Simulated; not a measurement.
# ZnSe (F-43m): Na_Zn-H, q = 0, part 2 of 2

One charge state (0) of a complex in ZnSe (F-43m), run in a cell of 64 host atoms with 1 Na put on a site of the host and 1 H added.

Plane-wave PAW DFT, LDA; relaxation and single points of a defect supercell.

So far. Step 2 (Relaxing the atoms, LDA): Neighbours of the added atoms: H65: Se8 1.48, Se5 2.61, Se6 2.62 Å.

## Step 3: Levels and charges at this geometry

Level of this step: plane-wave PAW DFT, LDA; single point of a neutral defect supercell on the structure relaxed with LDA.

Defect states can disperse in a cell of this size, so the energy is taken again at a 2×2×2 shifted mesh, on the relaxed structure. This run also reports how far each state near the gap is spread.

The sampling is now a 2×2×2 shifted mesh.

Contents of q0.point/input.yaml:

```yaml
crystal:
  checkpoint: "../q0.relax_smeared.run"
  host: checkpoint
basis:
  ecutwfc: 420
  xc_grid: 2
hamiltonian:
  xc: lda
kpoints:
  mp_grid: { grid: [2, 2, 2], shift: [0.5, 0.5, 0.5] }
scf:
  occupations: { method: fermi_dirac, width: 0.01 }
  max_iter: 60
output:
  forces: true
  eigenvalues: true
  charged_corrections:
    epsilon: 7.35
    static_epsilon: 9.84
    defect_position: [0.5, 0.5, 0.5]
  eigenstates: { localisation: true }
  populations: true
  band_densities: [{ bands: [v1, v1] }, { bands: [c1, c1] }]
  write_density: true
  write_potential: true
  volumetric_format: npy
  elf: true
checkpoint:
  write: "../q0.point.run"
  compress: false
  write_wavefunctions: false
  write_every: 100000
```

On the command line:

```
$ dft run input.yaml --threads 4 --pin off --max-ram 7536MiB --backend cpu --events-out ev --progress --plain --runs-dir out
```

Numbers of over 12 decimals in the logs are rounded to 6 here.

The program printed:

```text
[...]
crystal.checkpoint: the structure is that of <dir>, a `relax` run, at its step 8: its result, under lda at a charge of 0 e; 65 atoms read, 0 with a starting moment; no density is read with it (checkpoint.read); crystal.structure_sha256 for this input is
[...]
Crystal: 65 atoms, lattice volume = 1379.774 Å³
Basis set: ecut = 420 eV, 27081 PW (Γ), exchange–correlation on 150×150×150 points (8 copies of the dense FFT grid, shifted against one another)
Bands: 537, of which v1, the nominal top of the filled ones, is band 447 counted from 1 (446 counted from 0)
Symmetry: 1 space group operations
[...]
k-points: 4 of 8 (time reversal used)
[...]
SCF iter   1: F=—  HF=-274422.338855 eV  |F-HF|=—  |Δ(HF+E_count)|=         —  Δρ=5.65e-3  dr2=2.51e-1  ethr=1.77e-3  ⟨swp⟩=6.0  Hψ=8348  notcnv=0  defer=21
[...]
SCF iter   9: F=-274422.247238 eV  HF=-274422.247238 eV  |F-HF|=1.37e-8  |Δ(HF+E_count)|=   1.50e-7  Δρ=1.87e-6  dr2=5.20e-8  ethr=1.12e-11  ⟨swp⟩=16.0  Hψ=21319  notcnv=0
SCF 1 converged in 9 iterations: F = -274422.247238 eV  dr2 = 5.20e-8
[...]
SCF converged after 9 iterations
Free energy (F): -274422.247238 eV
[...]
Internal energy: -274422.247238 eV  (E = F + TS)
E sigma→0 (E₀):  -274422.247238 eV
Fermi energy:    8.266932 eV
[...]
--- Forces (eV/Å), atoms counted from 1 ---
  atom   1  Zn     0.00202905     0.00199476    -0.00220244
  atom   2  Zn     0.01084084     0.00381615    -0.00412234
  [... 5 atoms left out ...]
  atom   8  Se     0.12742318     0.12765238    -0.12726197
  [... 22 atoms left out ...]
  atom  31  Se     0.02289652    -0.01476886     0.01456933
  [... 14 atoms left out ...]
  atom  46  Se    -0.01482264    -0.01530449    -0.02274722
  [... 3 atoms left out ...]
  atom  50  Zn    -0.01339494    -0.00431921    -0.00101500
  atom  51  Zn     0.00105357    -0.00468322     0.01321232
  [... 1 atom left out ...]
  atom  53  Se    -0.01429938     0.02237412     0.01415639
  [... 3 atoms left out ...]
  atom  57  Na    -0.02011132    -0.02048746     0.02029967
  atom  58  Zn     0.00704982     0.00559480    -0.00590664
  atom  59  Zn     0.00582169     0.00576779    -0.00742398
  atom  60  Zn     0.00556227     0.00714711    -0.00567883
  [... 5 atoms left out ...]
  max |Σ_I F_I| component: 7.18e-6 eV/Å
--- Band table (eV) ---
[...]
[... further k-points left out ...]
--- Löwdin populations: 65 sites ---
  site symbol       q [e]
     0     Zn     10.7610
     1     Zn     10.7656
  [... 5 atoms left out ...]
     7     Se     16.6380
  [... 22 atoms left out ...]
    30     Se     17.0645
  [... 14 atoms left out ...]
    45     Se     17.0645
  [... 3 atoms left out ...]
    49     Zn     10.7578
    50     Zn     10.7578
  [... 1 atom left out ...]
    52     Se     17.0643
  [... 3 atoms left out ...]
    56     Na      8.3948
    57     Zn     10.7564
    58     Zn     10.7563
    59     Zn     10.7564
  [... 5 atoms left out ...]
  spilling = 0.007296 (of n_electrons = 894.000000)
--- Band densities, each state counted as filled ---
  window                                       electrons  max residual (eV)  cut levels
  bands: [v1, v1]                               2.000000             1.9e-9           1
  bands: [c1, c1]                               2.000000             1.0e-4           0
```

It took 5.4 min on 4 threads of Arm Neoverse V2, shared host; peak memory 6.1 GiB.

The column dr2 measures how far the density is from self-consistency, as an energy; F and HF (Harris–Foulkes) agree once it is small.

Under LDA at a 2×2×2 shifted mesh the largest force component on this structure is 0.13 eV/Å, so it isn't at rest in these settings.

From eigenstates.tsv, first k-point; energies on the run's zero. The participation number counts the atoms that a state is spread over, of 65; bands count from 0.

```csv
spin,band,energy (eV),occupation,participation,largest share on,share
both,441,6.485,2.00,38.1,Se22,0.05
both,442,6.628,2.00,43.5,Se32,0.04
both,443,6.715,2.00,29.7,Se53,0.12
both,444,6.715,2.00,29.7,Se46,0.09
both,445,7.080,2.00,33.5,Se53,0.10
both,446,7.080,2.00,33.4,Se31,0.08
both,447,9.462,0.00,48.2,Zn12,0.04
both,448,9.630,0.00,23.7,H65,0.12
both,449,9.895,0.00,49.4,H65,0.05
both,450,10.252,0.00,57.7,Zn34,0.04
both,451,10.252,0.00,57.7,Zn12,0.04
```

Under LDA at the first k-point of a 2×2×2 shifted mesh, the highest filled state is spread over 33 of 65 atoms, and the lowest empty one, 2.38 eV above it, is spread over 48 of 65 atoms.

Valence electrons by atom (Löwdin), nearest atoms first, with the excess over far atoms of the same element, which can also hold differences between inequivalent host sites (the log counts sites from 0):

```csv
atom,distance from the centre (Å),electrons,excess
Na57,0.27,8.395,-
Se53,2.52,17.064,0.034
Se46,2.53,17.064,0.034
Se31,2.53,17.064,0.034
Se8,2.97,16.638,-0.392
Zn60,3.93,10.756,-0.004
Zn59,3.93,10.756,-0.004
Zn58,3.94,10.756,-0.004
```

Smooth density of the highest filled band in the ac plane at fractional y = 0.500, through the centre, with atoms of Zn and Na within 0.45 Å of it.

Ten even steps from '0' (0.00 × 1e-2 Å⁻³) to '9' (2.96 × 1e-2 Å⁻³), each cell a mean:
```
4100000000000002100000000000002
0000000000000000000000000000000
0000000000000000000000000000000
0000000000000000000000000000000
0000000110000000000000000000000
0000000881000000000000394000000
0000000231000000000000241000000
0000000000000000000000000000000
0000000000000000001100000000000
0000000000001100001110000000000
0000000000000000000000000000000
4100000000000000000000000000002
2000000000000001000000000000001
0000000000000000000000000000000
0000000000000000001100000000000
0000000000000000000000000000000
0000000000000000000000110000000
0000000210000000000000395000000
0000000210000000000000032000000
0000000000000000000000000000000
0000000000000000000000000000000
0000000000000000000000000000000
0000000000000000000000000000000
7100000000000004200000000000005
```
Columns run along a (11.1 Å), rows up along c (11.1 Å). Atoms in or near the plane, at fractional coordinates: Zn at (0.00, 0.00), Zn at (0.24, 0.24), Zn at (0.00, 0.50), Zn at (0.25, 0.75), Zn at (0.50, 0.00), Zn at (0.75, 0.25), Na at (0.49, 0.49), Zn at (0.75, 0.75).

Smooth density of the lowest empty band in the ac plane at fractional y = 0.500, through the centre, with atoms of Zn and Na within 0.45 Å of it.

Ten even steps from '0' (-1.40 × 1e-3 Å⁻³) to '9' (8.37 × 1e-3 Å⁻³), each cell a mean:
```
2111111111123441244322211111222
2111111111122344443222222111122
1111122221111233322111222221111
1112223332211222221112333322111
1122344333222211111223333432211
2222343112322111111233212432211
2222343223322111111233222332222
2222223333221111111223333221122
3222112222211111111122222211122
4432111222111111111111121111234
4543221111111111111111111122344
0354221111222122211111111123441
2453221111222233111111111222442
5432212111233322111111111222234
3221122222223332211112222211223
2211235664222222211122333211112
1112369998521122111223333321111
1122486029842111112233211332111
1112475039842211111223322432111
1111246788422122221123444322111
1111123453211222222122333221111
1111112222112244432222222211111
1111111111122454454322222111111
2111111111223530145322221111212
```
Columns run along a (11.1 Å), rows up along c (11.1 Å). Atoms in or near the plane, at fractional coordinates: Zn at (0.00, 0.00), Zn at (0.24, 0.24), Zn at (0.00, 0.50), Zn at (0.25, 0.75), Zn at (0.50, 0.00), Zn at (0.75, 0.25), Na at (0.49, 0.49), Zn at (0.75, 0.75).

ELF in the ac plane at fractional y = 0.500, through the centre, with atoms of Zn and Na within 0.45 Å of it. It is the smooth field of the valence electrons, not physical close to the nuclei.

Ten even steps from '_' (0.00) to '@' (0.62), each cell a mean:
```
__..::--::..________..----::..____::----::..______..::----..__
::::--++++==::....::==****==--::::--==**++--..__..--++**==--::
::--++####**--::::==**%%%%**--::--==**%%##++::::::++##%%##==--
..::==**##++--::::--++####++::....--++##**==--::--==**##**==::
____::--==--::....::--====::..____..--==----......--====--..__
______..::::..______::::::__________..::::::______::::::..____
____..::----..____..----::..________..----::______::----::____
__..==****==--::::--==++++==..____::++**++--::::::--++**==::..
::--**%%%%##==::::--**%%@@##--__..==%%@@##++--::--==##%%##==::
::--++##%%**--....--**@@%%==..____--##@@##==::..::==**##**==--
..::--====--..____..==++::..==++--..::====::______..--==--::..
____::::::..________....__++%%##%%--________________..::::..__
__..::--::..____________..##%%**%%==__......______..::----::__
::::--++++==::______..____::**##==..--##**--..__..--++**++--::
::--++####**--::..::--::..________==%%@@%%++::::::++##%%##++--
..::==****++--::::--====::______::**%%%%**==--::--==**##**==::
____::--==--::::::::----::______..::--====--::....::--==--..__
______::::::______::::::..__________..::::::______..::::..____
____..----::______::----::..________..----::..____::----::____
__..==**++--::::::--==++++--..__..::++**++--::::::--==++==::..
::--**%%%%**==------++####++--::::==##%%%%++--::--==####**==::
::--++####**--::..::==****++--::::==**%%##++::....--**##**==--
..::--====--..____..::--==--::....::--====::..____..--==--::..
____::::::..________..::::::______..::::..__________..::::..__
```
Columns run along a (11.1 Å), rows up along c (11.1 Å). Atoms in or near the plane, at fractional coordinates: Zn at (0.00, 0.00), Zn at (0.24, 0.24), Zn at (0.00, 0.50), Zn at (0.25, 0.75), Zn at (0.50, 0.00), Zn at (0.75, 0.25), Na at (0.49, 0.49), Zn at (0.75, 0.75).

From the caveats of place-levels on the LDA run of this state at a 2×2×2 shifted mesh, each cut to its opening words:

- charge 0: its displacements don't fall off away from the defect: farther atoms stand 0.047 Å off the host's places

## Step 4: Outcome

| Property | Result |
| --- | --- |
| charge | 0 |
| total moment | none, the run has no spin polarisation |
| energy gained in the first finished relaxation of this state as set up | 1.96 eV, from the start as set up |
| largest displacement from the places given at the start | 0.58 Å |
| atoms nearest to the centre | Na 0.27, Se 2.52, Se 2.53, Se 2.53, Se 2.97, Zn 3.93, Zn 3.93, Zn 3.94, Zn 3.96, Zn 3.96, Zn 3.96, Zn 3.96, Zn 3.97, Zn 3.97 Å |
| highest filled state at the first k-point | spread over 33 of 65 atoms |
| lowest empty state at the first k-point | 2.38 eV above it, spread over 48 of 65 atoms |

**Reading.** At charge 0 the cell relaxes by 1.96 eV from its start (a figure that depends in part on that start) in its first finished relaxation; after the last one (LDA) atoms stand up to 0.58 Å from the places given at the start; at the first k-point the highest filled state is spread over 33 of 65 atoms and the lowest empty one lies 2.38 eV above it. place-levels (LDA) holds charge 0 at 0 μB. The energy fell by 1.959 eV from the randomly displaced start; against the sites as typed, H65 ends farthest off, by 0.58 Å, once the mean shift is taken out. What this leaves open: LDA makes the gap too small and tends to spread out bound carriers; force components of up to 0.13 eV/Å remain in a run at the final settings.

[Logs are printed without paths, hosts, clocks, repeated set-up lines and the standing remarks that a program may print on its own settings, such as how far it seeks lower states.]

[Hosts, paths, dates, database ids (printed as entryN), source tags and the programs' standing remarks are cut or masked in the printed files.]

[A defect's name tells the site on which it was built; relaxed atoms can leave that site.]

[For some hosts the program warned that the k-mesh of the response run may be too coarse for force constants and the static dielectric constant; such warnings are not shown here.]
